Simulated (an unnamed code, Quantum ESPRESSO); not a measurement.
# Angle-resolved view of monolayer H-MoSe2, part 2 of 5

Wanted: the bands by layer, the work function or ionisation potential, and valence spectra of monolayer H-MoSe2.

From the literature, measured:
- Band energy, conduction band Q point against Fermi level: 0.86 eV (scanning tunneling spectroscopy; MBE-grown single layer on graphite; 77 K; sample bias relative to Fermi level; depends on doping and substrate alignment; compare only differences between critical points). “Probing critical point energies of transition metal dichalcogenides: surprising indirect gap of single layer SL-WSe2”, 2014, arxiv:1412.8487.
- Band energy, valence band apex at K against Fermi level: -2.09 eV (ARPES, He I; about one layer on sapphire(001), Se cap removed; 300 K; relative to the Fermi level, so depends on doping, substrate and possible charging). “Large-area epitaxial growth of MoSe2 via an incandescent molybdenum source”, 2015, arxiv:1509.02694.
- Band energy, valence band maximum at K above the valence band state at Gamma: 0.4 eV (scanning tunnelling spectroscopy; single-layer MoSe2 on hBN/Ru(0001), graphene and HOPG; 77 K; Approximate separation stated generally for spectra on three different substrates). “Band gap renormalization and work function tuning in MoSe2/hBN/Ru(0001) heterostructures”, 2016, arxiv:1609.01777.

The unnamed code and Quantum ESPRESSO 7.5; DFT, LDA, plane-wave PAW, default files, scalar-relativistic (the session's first sound run).

So far, gap on the k-mesh (eV): step 2 (the crystal that the slab is cut from) 0.831.

## (4) Bands by layer

The main run: bands along the zone's path, the projected DOS and the planar potential.

Contents of input.yaml:

```yaml
crystal:
  lattice:
    - [3.2880000002, 0.0, 0.0]
    - [-1.6440000001, 2.8474915278, 0.0]
    - [0.0, 0.0, 18.225]
  atoms:
    - { symbol: Se, position: [0.6666666667, 0.3333333333, 0.5896141802] }
    - { symbol: Mo, position: [0.3333333333, 0.6666666667, 0.5] }
    - { symbol: Se, position: [0.6666666667, 0.3333333333, 0.4103858198] }
kpoints:
  mp_grid: { grid: [12, 12, 1] }
scf:
  occupations: { method: fermi_dirac, width: 0.02 }
  n_extra_bands: 8
hamiltonian:
  xc: lda
  pseudopotentials: { kind: paw }
output:
  forces: true
  write_potential: true
  volumetric_format: []
  efg: { contact_densities: true }
  dos:
    projected: true
    de: 0.05
    e_range: [-30, 12]
    method: { smearing: { sigma: 0.12, scheme: gaussian } }
  eigenstates:
    kpoints:
      - [0.33333333, 0.33333333, 0.0]
      - [0.31666667, 0.31666667, 0.0]
      - [0.3, 0.3, 0.0]
      - [0.28333333, 0.28333333, 0.0]
      - [0.26666667, 0.26666667, 0.0]
      - [0.25, 0.25, 0.0]
      # [... 40 more points ...]
      - [0.36666667, 0.26666667, 0.0]
      - [0.35, 0.3, 0.0]
    e_range: [-8.0, 6.0]
    unfold:
      supercell_matrix: [[1, 0, 0], [0, 1, 0], [0, 0, 1]]
      layers:
        axis: 3
        edges: [0.190907, 0.432789, 0.467078, 0.532922, 0.56721, 0.809093]
```

Launch:

```
dft run input.yaml --threads 4 --pin off --max-ram 12288MiB --backend cpu --events-out ev --progress --plain --runs-dir out
```

Numbers of over 12 decimals in the logs are rounded to 6 here.

Log:

```text
[...]
Crystal: 3 atoms, lattice volume = 170.633 Å³
Basis set: ecut = 420 eV, 3397 PW (Γ)
Bands: 31, of which v1, the nominal top of the filled ones, is band 23 counted from 1 (22 counted from 0)
Symmetry: 12 space group operations
[...]
k-points: 19 of 144 (time reversal used)
[...]
SCF iter   1: F=—  HF=-15611.418984 eV  |F-HF|=—  |Δ(HF+E_count)|=         —  Δρ=4.21e-3  dr2=9.71e-3  ethr=1.77e-3  ⟨swp⟩=9.3  Hψ=2949  notcnv=0  defer=2
[...]
SCF iter   7: F=-15611.419915 eV  HF=-15611.419915 eV  |F-HF|=1.47e-8  |Δ(HF+E_count)|=   6.52e-8  Δρ=4.75e-6  dr2=2.97e-8  ethr=2.17e-10  ⟨swp⟩=18.1  Hψ=4768  notcnv=0
SCF 1 converged in 7 iterations: F = -15611.419915 eV  dr2 = 2.97e-8
[...]
SCF converged after 7 iterations
Free energy (F): -15611.419915 eV
[...]
Internal energy: -15611.419915 eV  (E = F + TS)
E sigma→0 (E₀):  -15611.419915 eV
Fermi energy:    1.257890 eV
[...]
--- Forces (eV/Å), atoms counted from 1 ---
  atom   1  Se     0.00000000     0.00000000     0.11832364
  atom   2  Mo     0.00000000     0.00000000     0.00000000
  atom   3  Se     0.00000000     0.00000000    -0.11832364
  max |Σ_I F_I| component: 8.33e-17 eV/Å
[...]
atom   1  Se V_zz =   -11.701554   η = 0.0000   by run symmetry: allowed
            electrostatic potential = -4702.183331 V   contact ρ = 261631.326240 e/Å³
  atom   2  Mo V_zz =    -7.697976   η = 0.0000   by run symmetry: allowed
            electrostatic potential = -6340.998492 V   contact ρ = 592707.516755 e/Å³
  atom   3  Se V_zz =   -11.701554   η = 0.0000   by run symmetry: allowed
            electrostatic potential = -4702.183331 V   contact ρ = 261631.326240 e/Å³
--- Band table (eV; the first three rows and the last of 19) ---
  k-point 0: bands = [... 19 lower, -1.2512, -0.6955, -0.6955, 0.3379, 3.4945, 3.4945, 3.8027, 3.8027, ... 4 higher]
  k-point 1: bands = [... 19 lower, -1.6171, -0.8548, -0.4699, 0.3050, 3.2118, 3.3571, 3.6497, 3.6502, ... 4 higher]
  k-point 2: bands = [... 19 lower, -1.3643, -1.2335, -0.4229, 0.1277, 2.7184, 2.9336, 3.2880, 4.0025, ... 4 higher]
  k-point 18: bands = [... 19 lower, -2.8930, -2.4040, -1.5171, 0.5161, 1.9997, 3.2434, 3.7690, 5.1037, ... 4 higher]
```

The job ended after 21 s (4 threads of AMD EPYC 7R13 (Zen 3), shared host; peak memory 0.66 GiB; 71 s of CPU time).

Numbers from this step:

| Quantity | Value |
| --- | --- |
| free energy | -15611.4199 eV |
| Fermi energy | 1.258 eV |
| gap on the k-mesh | 1.484 eV |
| share of occupied states in no projected shell | 0.0093 of the occupied states in the window |
| ionisation potential, upper face | 5.640 eV |
| upper vacuum level less the lowest empty level (Kohn–Sham affinity) | 4.157 eV |
| ionisation potential, lower face | 5.640 eV |

A(k,E), total over k along the path and E. Zero: valence-band maximum.

Values in eV⁻¹, 12 rows by 16 columns, each cell a mean:
```
0.27 0.30 0.76 0.96 0.97 0.44 0.61 0.39 0.78 1.02 1.04 1.56 1.61 1.83 0.69 0.28
1.85 1.82 1.20 0.78 1.19 3.22 3.45 3.60 2.27 1.53 1.05 0.48 0.58 0.87 1.87 1.84
0.83 1.13 1.80 2.23 1.96 0.50 0.12 0.18 1.11 1.56 1.89 1.79 1.51 1.26 1.03 0.82
0.32 0.10 0.10 0.13 0.10 0.08 0.07 0.07 0.08 0.09 0.09 0.08 0.08 0.08 0.11 0.33
0.96 0.74 0.19 0.15 0.46 0.96 1.01 0.99 0.72 0.16 0.09 0.13 0.23 0.71 0.92 0.97
0.10 0.44 1.60 1.95 1.63 1.39 1.91 1.69 1.43 1.91 2.05 1.96 1.87 0.82 0.17 0.10
1.01 1.01 0.82 1.08 1.67 2.34 2.44 2.36 2.03 1.83 1.17 1.06 1.07 1.61 1.27 1.00
1.21 1.71 1.35 1.27 1.81 1.52 0.87 1.15 1.75 0.75 0.95 1.03 1.01 1.03 1.77 1.30
1.89 1.40 1.67 1.83 0.66 0.08 0.06 0.06 0.27 1.53 1.74 1.07 1.07 1.05 1.14 1.79
1.56 1.82 1.53 1.02 0.82 0.19 0.08 0.10 0.52 0.98 1.04 1.07 1.02 1.04 1.22 1.55
0.55 0.27 0.14 0.07 0.20 0.83 0.97 0.93 0.51 0.09 0.32 0.95 1.03 1.05 0.87 0.57
0.03 0.03 0.02 0.02 0.02 0.03 0.04 0.03 0.02 0.02 0.03 0.05 0.08 0.06 0.04 0.03
```
Columns: k along the path (Å⁻¹) from 0 to 3.01; rows upwards: E (eV) from -6.96 to 4.23.

A(k,E), top over k along the path and E. Zero: valence-band maximum.

Values in eV⁻¹, 12 rows by 16 columns, each cell a mean:
```
0.03 0.05 0.15 0.22 0.24 0.12 0.18 0.11 0.20 0.26 0.25 0.34 0.35 0.39 0.12 0.04
0.32 0.28 0.19 0.14 0.29 0.88 0.99 1.01 0.59 0.32 0.19 0.07 0.06 0.08 0.29 0.31
0.05 0.10 0.24 0.41 0.44 0.13 0.03 0.05 0.27 0.34 0.31 0.18 0.09 0.08 0.06 0.05
0.02 0.01 0.02 0.03 0.02 0.02 0.02 0.02 0.02 0.02 0.02 0.01 0.01 0.01 0.01 0.02
0.09 0.08 0.03 0.03 0.09 0.17 0.18 0.18 0.13 0.03 0.02 0.03 0.05 0.11 0.10 0.09
0.02 0.07 0.35 0.45 0.41 0.32 0.31 0.33 0.38 0.45 0.38 0.41 0.43 0.19 0.03 0.02
0.27 0.30 0.22 0.24 0.28 0.38 0.44 0.41 0.31 0.33 0.33 0.31 0.31 0.47 0.37 0.27
0.42 0.50 0.35 0.28 0.38 0.24 0.10 0.15 0.33 0.16 0.18 0.20 0.20 0.24 0.53 0.45
0.50 0.37 0.43 0.44 0.12 0.01 0.01 0.01 0.05 0.35 0.46 0.25 0.23 0.23 0.27 0.47
0.45 0.48 0.38 0.21 0.17 0.04 0.01 0.02 0.11 0.20 0.25 0.34 0.33 0.32 0.34 0.45
0.14 0.07 0.03 0.01 0.04 0.17 0.20 0.19 0.11 0.02 0.08 0.26 0.30 0.31 0.25 0.14
0.01 0.01 0.01 0.00 0.00 0.01 0.01 0.01 0.00 0.00 0.01 0.01 0.02 0.02 0.01 0.01
```
Columns: k along the path (Å⁻¹) from 0 to 3.01; rows upwards: E (eV) from -6.96 to 4.23.

A(k,E), middle over k along the path and E. Zero: valence-band maximum.

Ten even steps from '0' (0.01 eV⁻¹) to '9' (1.81 eV⁻¹), each cell a mean:
```
000122320000000001222222333100
210000002211321221001222232012
576210000367676310131000003875
224777765640003567521355664112
014555454100000034589877765310
541001100000000000000000000245
000000000000000000000000000000
000000000000000000000000000000
554100000222222200000000023565
002454443210001123211344321000
000011100025653111476310100000
001100233331112354211111121000
110011004579997532200000001111
000110122453125410022211100100
223222224200000142000001111122
222223330000000002322223333322
100011000000000000011111100001
011212331000000013310000010010
111110001332123320012100001211
000000000001220000000011110000
000000000000000000000000000000
000000000000000000000000000000
```
Columns: k along the path (Å⁻¹) from 0 to 3.01; rows upwards: E (eV) from -6.96 to 4.23.

Peaks of A(k,E) at the labelled points: for each region the eleven nearest the zero at most, each over 6 % of that point's highest, and the highest may be left out; weight and spread sum the levels within three half widths or 0.3 eV, so near peaks share levels. Peaks of the spectral function, the first 40 of 81 rows:

```tsv
point	weight on	E (eV)	A (1/eV)	weight near the peak	rms spread of levels (eV)
K	total	-5.16	4.066	1	0
K	total	-4.58	4.165	1	0
K	total	-4.04	4.149	1	0
K	total	-3.42	4.138	1	0
K	total	-2.92	4.153	1	0
K	total	-2.04	4.033	1	0
K	total	0	4.011	1	0
K	total	1.48	4.023	1	0
K	total	2.72	4.081	1	0
K	total	3.26	4.048	1	0
K	top	-5.16	0.989	0.242	0
K	top	-4.58	1.32	0.32	0
K	top	-4.04	1.17	0.282	0
K	top	-3.42	0.986	0.233	0
K	top	-2.92	1.601	0.392	0
K	top	-2.04	1.043	0.258	0
K	top	0	0.358	0.089	0
K	top	1.48	0.163	0.039	0
K	top	2.72	0.946	0.236	0
K	top	3.26	0.433	0.104	0
K	middle	-5.16	0.748	0.186	0
K	middle	-4.58	0.32	0.071	0
K	middle	-4.04	0.77	0.185	0
K	middle	-3.42	1.521	0.381	0
K	middle	-2.92	0.204	0.037	0
K	middle	-2.04	0.932	0.231	0
K	middle	0	2.836	0.71	0
K	middle	1.48	2.514	0.627	0
K	middle	2.72	1.552	0.373	0
K	middle	3.26	2.599	0.649	0
Γ	total	-5.5	3.947	1	0
Γ	total	-2.26	8.118	2	0
Γ	total	-1.76	4.311	1	0
Γ	total	-1.22	8.065	2	0
Γ	total	-0.18	4.061	1	0
Γ	total	2.98	8.482	2	0
Γ	total	3.28	8.477	2	0
Γ	top	-5.5	0.821	0.208	0
Γ	top	-2.26	0.807	0.192	0
Γ	top	-1.76	1.295	0.318	0
```

The DOS has structure finer than the step of the table below, so its rows give means over 1 eV, whole bins alone (the curve runs from -16.1 to 6.17 eV). Peaks (eV: height): total -3.7: 5.52, -3.0: 4.74, 2.0: 5.37, 2.4: 6.05; Se 4p -4.8: 2.67, -3.7: 3.39, -3.0: 3.07, -1.5: 2.69; Mo 4d -0.6: 2.03, 2.0: 3.62, 2.4: 3.74, 4.2: 1.75; Se 4s -12.4: 3.82; Mo 5s -14.0: 0.216, -13.7: 0.213, -3.7: 0.229, 5.9: 0.371.

* holds the states left over by the projection beside any projected weight of its own. The DOS by E, zero at the valence-band maximum; means over each step; values in states/eV/cell:

```tsv
E (eV)	total	Se 4p	Mo 4d	Se 4s	Mo 5s	Mo 5p*
-15	0.00260	3.2e-5	6.7e-6	0.00158	9.7e-4	0
-14	0.497	0.0148	0.00538	0.327	0.148	0.00234
-13	2.15	0.0684	0.145	1.80	0.114	0.0203
-12	1.35	0.0176	0.176	1.14	0.00787	0.00661
-11	0	0	0	0	0	0
-10	0	0	0	0	0	0
-9	0	0	0	0	0	0
-8	0	0	0	0	0	0
-7	0	0	0	0	0	0
-6	0.267	0.184	0.0511	0.00688	0.0216	0.00402
-5	2.55	1.62	0.757	0.0504	0.0851	0.0375
-4	2.24	1.40	0.593	0.130	0.0767	0.0395
-3	2.50	1.50	0.903	0.0458	0.0206	0.0328
-2	2.72	1.64	0.975	0.0556	0.00989	0.0431
-1	2.80	1.62	1.06	0.0369	0.0186	0.0585
0	0.927	0.268	0.628	0.00713	0.00687	0.0169
1	0.0227	0.00345	0.0177	2.1e-5	0.00123	2.9e-4
2	3.49	1.04	2.25	0.0504	0.0491	0.0954
3	2.46	1.04	1.22	0.0692	0.0109	0.115
4	1.95	0.939	0.864	0.0668	1.1e-6	0.0800
5	0.360	0.0415	0.0479	0.0170	0.0321	0.221
```

Sums over each group's atoms; a table of it gives point samples, which can step over narrow peaks. Table of DOS of the group by E, zero at the valence-band maximum; values in states/eV:

```tsv
E (eV)	layer 2: Mo 4d	layer 1: Se 4p	layer 3: Se 4p	layer 1: Se 4s	layer 3: Se 4s	layer 2: Mo 5s
-15	0	0	0	0	0	0
-14	0.00457	0.00738	0.00738	0.176	0.176	0.173
-13	0.107	0.0354	0.0354	0.867	0.867	0.107
-12	0.0510	7.9e-4	7.9e-4	0.139	0.139	1.0e-4
-11	0	0	0	0	0	0
-10	0	0	0	0	0	0
-9	0	0	0	0	0	0
-8	0	0	0	0	0	0
-7	0	0	0	0	0	0
-6	0.00645	0.0137	0.0137	4.4e-4	4.4e-4	0.00341
-5	1.05	1.06	1.06	0.0296	0.0296	0.113
-4	0.547	0.642	0.642	0.0587	0.0587	0.0645
-3	1.37	1.25	1.25	0.0315	0.0315	0.0216
-2	0.909	0.655	0.655	0.0231	0.0231	0.00491
-1	0.719	0.785	0.785	0.0135	0.0135	0.0162
0	0.390	0.0609	0.0609	0.00110	0.00110	0.00347
1	3.9e-5	3.0e-6	3.0e-6	0	0	3.1e-6
2	2.78	0.617	0.617	0.0171	0.0171	0.0380
3	1.20	0.565	0.565	0.0285	0.0285	0.00922
4	1.06	0.614	0.614	0.0306	0.0306	0
5	0.00613	0.00476	0.00476	0.00710	0.00710	0.0279
6	0.0352	0.0313	0.0313	0.0167	0.0167	0.276
```

This run's widths, added to any smearing of the DOS itself: Gaussian 0.45 eV, Lorentzian 0.05 eV plus 0.03 an eV of depth. Intensity against binding energy, zero at the valence-band maximum; values in % of the maximum within 13 eV:

```tsv
binding energy (eV)	21.2 eV	100 eV	1253.6 eV	1486.7 eV	8047.8 eV
-1.0	0.918	0.288	0.897	0.811	0.240
-0.5	2.08	0.510	1.93	1.72	0.414
0.0	26.3	4.37	23.1	20.2	3.43
0.5	87.2	16.8	77.6	68.3	13.1
1.0	79.9	21.5	73.1	66.3	16.7
1.5	94.8	28.1	88.3	80.6	22.0
2.0	78.2	21.2	72.1	65.2	16.6
2.5	63.0	15.4	57.1	51.3	12.0
3.0	91.0	25.1	84.0	76.1	19.7
3.5	72.7	26.1	72.0	66.2	21.7
4.0	61.4	22.6	61.1	56.2	18.8
4.5	50.6	15.5	47.6	43.5	12.3
5.0	77.4	23.2	72.5	66.2	18.5
5.5	35.0	11.8	33.7	31.0	9.60
6.0	7.83	2.89	7.76	7.17	2.40
6.5	2.09	0.953	2.27	2.10	0.824
7.0	1.14	0.692	1.41	1.32	0.623
7.5	0.752	0.637	1.11	1.05	0.591
8.0	0.545	0.661	1.00	0.960	0.629
8.5	0.417	0.747	1.01	0.974	0.722
9.0	0.331	0.901	1.11	1.08	0.882
9.5	0.270	1.16	1.33	1.31	1.14
10.0	0.225	1.60	1.74	1.72	1.59
10.5	0.191	2.43	2.55	2.53	2.42
11.0	0.164	4.28	4.38	4.37	4.27
11.5	-	10.3	10.4	10.4	10.3
12.0	-	43.6	44.2	44.1	43.6
12.5	-	98.7	98.9	98.9	98.7
13.0	-	72.8	71.6	71.8	72.9
13.5	-	36.2	35.1	35.3	36.4
14.0	-	19.7	19.0	19.1	20.0
14.5	-	8.81	8.49	8.56	8.93
15.0	-	3.36	3.30	3.31	3.39
15.5	-	1.86	1.85	1.86	1.87
16.0	-	1.24	1.24	1.25	1.24
```

Maxima picked by a test of local sharpness, so broad peaks and shoulders can be missing; peaks within 0.45 eV of a curve's cut are left out. Valence peaks, by row:

```tsv
photon energy (eV)	binding energy (eV)	height (% of the maximum within 13 eV)	main shell	its share (%)
21.2	4.908	80.53	Se 4p	61.33
21.2	3.708	82.06	Se 4p	63.21
21.2	2.958	92.01	Se 4p	56.41
21.2	1.658	100	Se 4p	60.31
21.2	0.7082	95.79	Mo 4d	58.01
100	12.56	100	Se 4s	98.11
100	4.908	23.95	Se 4p	75.88
100	3.708	31.09	Se 4p	61.4
100	3.058	25.38	Se 4p	75.85
100	1.608	29.32	Se 4p	76.5
100	0.8582	21.89	Se 4p	75.49
1254	12.56	100	Se 4s	90.08
1254	4.908	75.3	Se 4p	60.92
1254	3.708	82.61	Se 4p	58.33
1254	3.008	84.71	Se 4p	57.68
1254	1.658	93.18	Se 4p	60.12
1254	0.7082	86.03	Mo 4d	54.47
1487	12.56	100	Se 4s	91.4
1487	4.908	68.65	Se 4p	63.17
1487	3.708	76.05	Se 4p	59.89
1487	3.008	76.8	Se 4p	60.14
1487	1.658	84.82	Se 4p	62.43
1487	0.7082	76.53	Mo 4d	51.45
8048	12.56	100	Se 4s	98.29
8048	4.908	19.01	Se 4p	71.51
8048	3.708	26.03	Se 4p	54.87
8048	3.058	19.94	Se 4p	72.23
8048	1.608	23.03	Se 4p	72.84
8048	0.8582	17.01	Se 4p	72.71
```

From the valence-band maximum. The planar mean, electrostatic potential by z:

```tsv
z (Å)	planar mean, electrostatic potential (eV)
0.0	5.64
0.5	5.64
1.0	5.64
1.5	5.64
2.0	5.64
2.5	5.64
3.0	5.64
3.5	5.64
4.0	5.64
4.5	5.63
5.0	5.61
5.5	5.49
6.0	4.97
6.5	2.51
7.0	-3.15
7.5	-4.60
8.0	-5.27
8.5	-8.52
9.0	-16.4
9.5	-12.7
10.0	-5.78
10.5	-4.90
11.0	-4.08
11.5	-0.310
12.0	4.32
12.5	5.35
13.0	5.57
13.5	5.63
14.0	5.64
14.5	5.64
15.0	5.64
15.5	5.64
16.0	5.64
16.5	5.64
17.0	5.64
17.5	5.64
18.0	5.64
```

Shapes are the site's partial DOS without matrix elements, which overweights lines from ligand s bands. Intensity against emission energy less the core level's binding energy, zero at the valence-band maximum; read off at these points; values in % of the unpolarised maximum:

```tsv
emission energy less the core level's binding energy (eV)	Se K-beta valence	Se K-beta valence, E along x	Se K-beta valence, E along y	Se K-beta valence, E along z	Se L3-N1	Mo L-beta2
-16.0	2.06	2.05	2.05	2.09	6.29	2.30
-15.0	2.69	2.68	2.68	2.70	14.0	3.50
-14.0	3.71	3.73	3.73	3.65	38.5	6.37
-13.0	4.80	4.87	4.87	4.66	89.0	12.3
-12.0	5.10	5.13	5.13	5.02	68.1	12.6
-11.0	5.43	5.47	5.47	5.36	19.6	7.47
-10.0	6.67	6.75	6.75	6.52	8.20	6.02
-9.0	9.10	9.28	9.28	8.73	4.53	6.68
-8.0	13.7	14.1	14.1	12.8	2.99	9.11
-7.0	23.3	24.5	24.5	20.9	2.38	15.0
-6.0	44.5	47.4	47.4	38.7	2.79	30.9
-5.0	74.6	77.5	77.5	68.7	4.68	59.3
-4.0	92.3	89.3	89.3	98.2	7.63	75.6
-3.0	99.9	96.5	96.5	107	5.66	92.9
-2.8	100.0	96.5	96.5	107	4.93	95.1
-2.0	99.1	91.8	91.8	114	4.47	99.4
-1.6	96.5	87.0	87.0	116	4.58	100.0
-1.0	84.6	74.6	74.6	105	3.44	99.4
0.0	50.0	44.3	44.3	61.4	1.58	69.3
1.0	25.3	22.7	22.7	30.5	0.749	28.3
```

Sums over each group's atoms; left-over states aren't shared out by site. Site centres, by row:

```tsv
group	element	shell	occupied states	centre of occupied part (eV)	centre up to the window's top (eV)
layer 1	Se	4s	1.801	-11.9	-11
layer 1	Se	4p	4.163	-3.022	-1.373
layer 2	Mo	5s	0.5098	-9.044	-4.272
layer 2	Mo	4d	5.295	-3.037	-0.4065
layer 3	Se	4s	1.801	-11.9	-11
layer 3	Se	4p	4.163	-3.022	-1.373
```

The spectra weight each projected shell by its atomic cross section (Dirac–Hartree–Slater) and angular factor, for linear light with the analyser at 30° from the polarisation. Broadening, on top of any smearing of the DOS itself: a Gaussian of 0.45 eV and a Lorentzian of 0.05 eV plus 0.03 times the binding energy (full widths), Fermi edge at 77 K. Each atom is damped by exp[−depth/(λ cos θ)], θ = 60° from the normal, λ from the universal curve. Curves are cut 10 eV under the photon energy, above any shell that the free atom's threshold puts out of reach, or at the lower edge of the window: 11.2 eV at 21.2 eV, 16.2 eV at 100 eV, 16.2 eV at 1253.6 eV, 16.2 eV at 1486.7 eV and 16.2 eV at 8047.8 eV. A star in tables and legends marks shells that hold the states left over by the projection (0.9 % of the filled ones), a stand-in for orbitals that the files don't project on. Dipole terms alone, which is rough above 3 keV; no background, satellites or final-state effects.

Share of each shell in the spectrum's area (%), by photon energy:

```tsv
shell	21.2 eV	100 eV	1253.6 eV	1486.7 eV	8047.8 eV
Se 4s	0.0	61.2	28.4	30.9	67.2
Se 4p	55.8	31.6	40.2	40.7	25.9
Mo 5s	0.0	1.6	0.8	0.9	2.2
Mo 4d	44.2	5.6	30.4	27.4	4.7
```

Cross sections used, in Mb an electron:

```tsv
shell	21.2 eV	100 eV	1253.6 eV	1486.7 eV	8047.8 eV
Se 4s	-	0.065	0.0015	0.0011	3.3e-5
Se 4p	2.0	0.027	0.0010	6.9e-4	7.5e-6
Mo 5s	0.022	0.014	2.9e-4	2.2e-4	7.6e-6
Mo 4d	5.0	0.021	0.0014	8.4e-4	2.5e-6
```

Regions along c: top from 10.3 to 14.7 Å, middle from 8.5 to 9.7 Å.

States with weight above 0.08 nearest the zero at K of the zone, within the window kept, -5.8 to 4.3 eV (levels that the program groups as degenerate share a row):

```tsv
E (eV)	weight, total	weight, top	weight, middle
-5.17	1.00	0.24	0.19
-4.58	1.00	0.32	0.07
-4.04	1.00	0.28	0.18
-3.41	1.00	0.23	0.38
-2.92	1.00	0.39	0.04
-2.03	1.00	0.26	0.23
0.00	1.00	0.09	0.71
1.48	1.00	0.04	0.63
2.73	1.00	0.24	0.37
3.25	1.00	0.10	0.65
```

States with weight above 0.08 nearest the zero at Γ of the zone, within the window kept, -5.8 to 4.3 eV (levels that the program groups as degenerate share a row):

```tsv
E (eV)	weight, total	weight, top	weight, middle
-5.51	1.00	0.21	0.41
-2.26	2.00	0.19	1.19
-1.77	1.00	0.32	0.08
-1.21	2.00	0.29	0.71
-0.18	1.00	0.18	0.32
2.98	2.00	0.54	0.46
3.29	2.00	0.62	0.57
```

States with weight above 0.08 nearest the zero at M of the zone, within the window kept, -5.8 to 4.3 eV (levels that the program groups as degenerate share a row):

```tsv
E (eV)	weight, total	weight, top	weight, middle
-4.80	1.00	0.34	0.09
-3.88	1.00	0.21	0.41
-2.86	1.00	0.19	0.27
-1.79	1.00	0.30	0.17
-0.67	1.00	0.15	0.44
-0.66	1.00	0.32	0.14
1.96	1.00	0.04	0.82
2.40	1.00	0.07	0.63
3.67	1.00	0.19	0.32
4.27	1.00	0.26	0.34
```

The largest force component on a free atom is 0.118 eV/Å. The relaxation held a dispersion term that this run leaves out, so the two needn't agree; the term doesn't enter the levels.

[end of part 2 of 5]

[Logs are printed without paths, hosts, clocks, repeated set-up lines and the standing remarks that a program may print on its own settings, such as how far it seeks lower states.]

[Hosts, paths, dates, database ids (printed as entryN), source tags and the programs' standing remarks are cut or masked in the printed files.]

[Maps of the electrostatic potential energy from the unnamed code leave out the sawtooth potential of an applied field or a dipole correction, so their vacuum need not be flat; work functions include it.]
